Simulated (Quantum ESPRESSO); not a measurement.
# InP (F-43m): zone-centre phonons

Aim: the zone-centre modes of InP (F-43m).

Calculated with Quantum ESPRESSO 7.5; DFT LDA, scalar-relativistic, plane waves, PseudoDojo norm-conserving pseudopotentials.

**What experiment says.**

For InP, zinc blende (bulk InP reference crystal), “Universal growth of ultra-thin III–V semiconductor single crystals” (2020, pmc:7414113) gives, by Raman, 532 nm excitation: Raman mode (TO, bulk) 306 cm⁻¹ [bulk reference spectrum shown in the supplement; assignment to TO implied by order].

Report form: the programs' logs are mostly left out.

The database entry behind the starting cell differs from later determinations by our own check (0.1 to 0.3 % short, probably kX units), so it need not match the best structure at ambient conditions.

## 1. The starting structure

It takes space group F-43m (No. 216, cubic). The conventional cell has a = 5.861 Å, b = 5.861 Å, c = 5.861 Å, α = 90.00°, β = 90.00°, γ = 90.00°. Nearest to In lie 4 P at 2.54 Å. Nearest to P lie 4 In at 2.54 Å. Farther neighbours are not listed.

## 2. A first look

A cheap run with smearing and empty bands tells whether the crystal has a gap, which decides between fixed occupations and smearing later on.

probe.in reads:

```
&CONTROL
  calculation = 'scf'
  prefix      = 'x'
  outdir      = './tmp'
  pseudo_dir  = './pseudo'
  tprnfor     = .true.
  tstress     = .true.
  verbosity   = 'high'
/
&SYSTEM
  ibrav       = 2
  celldm(1)   = 11.07568482
  nat         = 2
  ntyp        = 2
  ecutwfc     = 77.0
  occupations = 'smearing'
  smearing    = 'gaussian'
  degauss     = 0.01
/
&ELECTRONS
  conv_thr         = 1.0d-07
  mixing_beta      = 0.7
  electron_maxstep = 100
/
ATOMIC_SPECIES
 In    114.8180  In.upf
 P      30.9738  P.upf
ATOMIC_POSITIONS crystal
 In     0.000000000   0.000000000   0.000000000
 P      0.250000000   0.250000000   0.250000000
K_POINTS automatic
 6 6 6 0 0 0
```

On the command line:

```bash
> OMP_NUM_THREADS=1 mpirun -n 8 pw.x -nk 8 -in probe.in > probe.out
```

Run time: 2.5 s. Hardware: 8 MPI ranks of Arm Neoverse V1, shared host.

Read from the output:

* volume per atom: 25.17 Å³
* pressure: -1.392 GPa
* gap on the k-mesh: 0.4830 eV

A gap of 0.48 eV opens on this mesh, so the crystal is taken as an insulator; the start stands at -1.4 GPa.

## 3. Relaxation

The relaxation runs at a cutoff a fifth above that of the response, since stress converges more slowly with the basis than frequencies do. Forces and stress are brought to rest with tight thresholds.

relax.in reads:

```
&CONTROL
  calculation   = 'vc-relax'
  prefix        = 'x'
  outdir        = './tmp'
  pseudo_dir    = './pseudo'
  tprnfor       = .true.
  tstress       = .true.
  forc_conv_thr = 2.0d-05
  etot_conv_thr = 1.0d-07
  nstep         = 40
/
&SYSTEM
  ibrav       = 2
  celldm(1)   = 11.07568482
  nat         = 2
  ntyp        = 2
  ecutwfc     = 92
  occupations = 'fixed'
  nbnd        = 11
/
&ELECTRONS
  conv_thr         = 1.0d-11
  mixing_beta      = 0.7
  electron_maxstep = 100
/
&IONS
/
&CELL
  press_conv_thr = 0.2
/
ATOMIC_SPECIES
 In    114.8180  In.upf
 P      30.9738  P.upf
ATOMIC_POSITIONS crystal
 In     0.000000000   0.000000000   0.000000000
 P      0.250000000   0.250000000   0.250000000
K_POINTS automatic
 10 10 10 0 0 0
```

On the command line:

```bash
> OMP_NUM_THREADS=1 mpirun -n 8 pw.x -nk 8 -in relax.in > relax.out
```

It took 33 s on 8 MPI ranks; 4.4 min of CPU time.

Step by step:

```csv
step,energy less that of the first step (eV),largest force (eV/Å),pressure (GPa),volume (Å³)
1,0.0000,0.0000,-1.34,50.33
2,-0.0024,0.0000,-0.89,49.99
3,-0.0041,0.0000,-0.18,49.48
4,-0.0042,0.0000,0.00,49.35
5,-0.0042,0.0000,0.00,49.35
6,-0.0042,0.0000,0.00,49.35
```

```csv
"conventional cell, symmetrised",before,after,change
a (Å),5.861,5.823,-0.7 %
b (Å),5.861,5.823,-0.7 %
c (Å),5.861,5.823,-0.7 %
volume (Å³/atom),25.17,24.67,-2.0 %
```

Final coordinates:

```
CELL_PARAMETERS angstrom
-2.91127 0.00000 2.91127
0.00000 2.91127 2.91127
-2.91127 2.91127 0.00000
ATOMIC_POSITIONS crystal
In 0.00000 0.00000 0.00000
P 0.25000 0.25000 0.25000
```

The last row of the table of steps is pw.x's closing run on a basis chosen anew for the final cell, so its energy can jump.

This step gave:

| Quantity | Value |
| --- | --- |
| volume per atom | 24.67 Å³ |
| pressure | 0.004 GPa |
| gap on the k-mesh | 0.5949 eV |

The volume changes by -2.0 % from the cell with which this run began.

## 4. Self-consistent run for the response

The response is built on this ground state, so it is converged far tighter than an energy would need. With a gap, occupations are fixed, which also allows the response to an electric field.

scf.in reads:

```
&CONTROL
  calculation = 'scf'
  prefix      = 'x'
  outdir      = './tmp'
  pseudo_dir  = './pseudo'
  tprnfor     = .true.
  tstress     = .true.
/
&SYSTEM
  ibrav       = 2
  celldm(1)   = 11.0029994
  nat         = 2
  ntyp        = 2
  ecutwfc     = 77.0
  occupations = 'fixed'
  nbnd        = 11
/
&ELECTRONS
  conv_thr         = 1.0d-12
  mixing_beta      = 0.7
  electron_maxstep = 100
/
ATOMIC_SPECIES
 In    114.8180  In.upf
 P      30.9738  P.upf
ATOMIC_POSITIONS crystal
 In     0.000000000   0.000000000   0.000000000
 P      0.250000000   0.250000000   0.250000000
K_POINTS automatic
 12 12 12 0 0 0
```

On the command line:

```bash
> OMP_NUM_THREADS=1 mpirun -n 8 pw.x -nk 8 -in scf.in > scf.out
```

It took 10 s on 8 MPI ranks; 80 s of CPU time.

Read from the output:

```yaml
gap_on_the_k_mesh: 0.5952 eV
```

The cell stands at 0.004 GPa, close enough for phonons.

## 5. Zone-centre response

At q = 0 one unit cell holds all displacements; symmetry groups them into irreducible representations that are solved one by one. The response to a field gives ε∞ and the Born charges, which polar modes need.

ph.in reads:

```
phonons
&INPUTPH
  prefix = 'x'
  outdir = './tmp'
  fildyn = 'g.dyn'
  tr2_ph = 1.0d-18
  epsil  = .true.
/
0.000000000000 0.000000000000 0.000000000000
```

On the command line:

```bash
> OMP_NUM_THREADS=1 mpirun -n 8 ph.x -nk 8 -in ph.in > ph.out
```

Wall time 3.8 min (8 MPI ranks).

Numbers from this step:

| Item | Value |
| --- | --- |
| miss of the charge sum rule | 0.02249 e |
| largest acoustic frequency at the zone centre before the sum rule | 1.67 cm⁻¹ |
| highest optical zone-centre mode (no LO-TO term) | 304.2 cm⁻¹ |
| lowest optical zone-centre mode | 304.2 cm⁻¹ |
| mean high-frequency dielectric constant | 13.17 |
| largest Born charge in size (third of the trace) | 2.492 e |

Born charge (rows field, columns displacement), before the sum rule (e), principal values of the symmetric part by kind of site:

```csv
atom,atoms with these values,low,middle,high,mean
In1,1,2.47,2.47,2.47,2.47
P2,1,-2.49,-2.49,-2.49,-2.49
```

In full for In1:

```
2.47 0.00 0.00
0.00 2.47 0.00
0.00 0.00 2.47
```

High-frequency dielectric tensor:

```
13.17  0.00  0.00
 0.00 13.17  0.00
 0.00  0.00 13.17
```

The acoustic modes at Γ come out as far as 1.7 cm⁻¹ from zero, where they should vanish, a small numerical error; the Born charges miss their sum rule by 0.022 e, which is fair.

## 6. Zone-centre analysis

A rigid shift of the crystal must cost nothing, but grids and finite bases break this; the acoustic sum rule is imposed before the matrix is diagonalised again. With Born charges the intensities follow, and the static dielectric tensor.

dynmat.in reads:

```
&INPUT
  fildyn = 'g.dyn'
  asr    = 'simple'
  fileig = 'dynmat.eig'
  lperm  = .true.
/
```

On the command line:

```bash
> dynmat.x -in dynmat.in > dynmat.out
```

Wall time 0.45 s (1 thread).

This step gave:

```
mean static dielectric constant : 15.89
```

Unit eigenvectors of the mass-weighted matrix after the sum rule; no LO-TO term. Modes at Γ, with each element's share of the kinetic energy:

```csv
mode,frequency (cm⁻¹),symmetry,In %,P %
1,0.0,acoustic,79,21
2,0.0,acoustic,79,21
3,0.0,acoustic,79,21
4,304.2,T2,21,79
5,304.2,T2,21,79
6,304.2,T2,21,79
```

Displacements in mode 6 (304.2 cm⁻¹), the largest set to 1:
```
In1 -0.27  0.00  0.00
P2   1.00  0.00  0.00
```

Degenerate modes summed, no LO-TO term. Infrared lines, with heights relative to the strongest:

```csv
position (cm⁻¹),lines merged,label,"IR intensity, relative"
304,3,T2,100
```

Static dielectric tensor (ions relaxed, fixed cell):

```
15.89  0.00  0.00
 0.00 15.89  0.00
 0.00  0.00 15.89
```

The rule moves no optical mode by more than 0.1 cm⁻¹.

## 7. Modes along a direction of q (1 0 0)

A longitudinal polar mode sets up a macroscopic field that stiffens it; the term hangs on the direction from which q goes to zero.

dynmat.in reads:

```
&INPUT
  fildyn = 'g.dyn'
  asr    = 'simple'
  fileig = 'dynmat.eig'
  q(1)   = 1.0
  q(2)   = 0.0
  q(3)   = 0.0
/
```

On the command line:

```bash
> dynmat.x -in dynmat.in > dynmat.out
```

Run time: 0.45 s. Hardware: 1 thread.

Read from the output:

```yaml
highest_mode_moved_by_the_lo_to_term: 334.1 cm⁻¹
```

Zone-centre frequencies as printed; negative means imaginary. Modes:

```csv
mode,frequency (cm⁻¹)
1,0
2,0
3,0
4,304.2
5,304.2
6,334.1
```

The field moves one mode, from 304 to 334 cm⁻¹; the others stay.

## 8. Results

```json
{
  "space group after relaxation": "F-43m",
  "volume per atom": "24.7 Å³",
  "gap on the k-mesh": "0.595 eV",
  "highest optical zone-centre mode (no LO-TO term)": "304.2 cm⁻¹",
  "highest mode moved by the LO-TO term (probably not converged in the k mesh)": "334.1 cm⁻¹",
  "mean high-frequency dielectric constant (probably not converged in the k mesh)": "13.2",
  "largest Born charge in size (third of the trace) (probably not converged in the k mesh)": "2.49 e",
  "mean static dielectric constant (probably not converged in the k mesh)": "15.9",
  "imaginary optical modes at the zone centre (no q mesh in this session)": "none"
}
```

In words: At the LDA level the optical modes of InP (F-43m) at the zone centre (no LO-TO term) lie at 304 cm⁻¹. Along the directions run, the highest mode that the macroscopic field moves lies at 334 cm⁻¹. Lattice motion raises the mean dielectric constant from 13.17 to 15.89. ε∞, the Born charges and what follows from them are probably not converged in the k mesh. The Lyddane-Sachs-Teller relation holds: (ωLO/ωTO)² is 1.21 and ε₀/ε∞ is 1.21. These are harmonic frequencies at zero temperature: anharmonic shifts and linewidths and thermal expansion are left out.

Computed beside measured:

```
                   quantity  measured  LDA PseudoDojo norm-conserving, Quantum ESPRESSO
Raman mode, TO, bulk (cm⁻¹)       306                                      304 (-0.6 %)
```

Measured values from pmc:7414113 (2020).

How well it matches: The Raman mode is off by -0.6 %: good agreement. The grades are ours: good and fair within 3 and 7 % for the Raman mode. Zero-point motion and thermal expansion are not in the computed Raman mode. Limits of convergence are named above.

[Host names and launcher messages were left out of these logs when they were recorded.]

[Logs are printed without paths, hosts, clocks, repeated set-up lines and the standing remarks that a program may print on its own settings, such as how far it seeks lower states.]

[Hosts, paths, dates, database ids (printed as entryN), source tags and the programs' standing remarks are cut or masked in the printed files.]
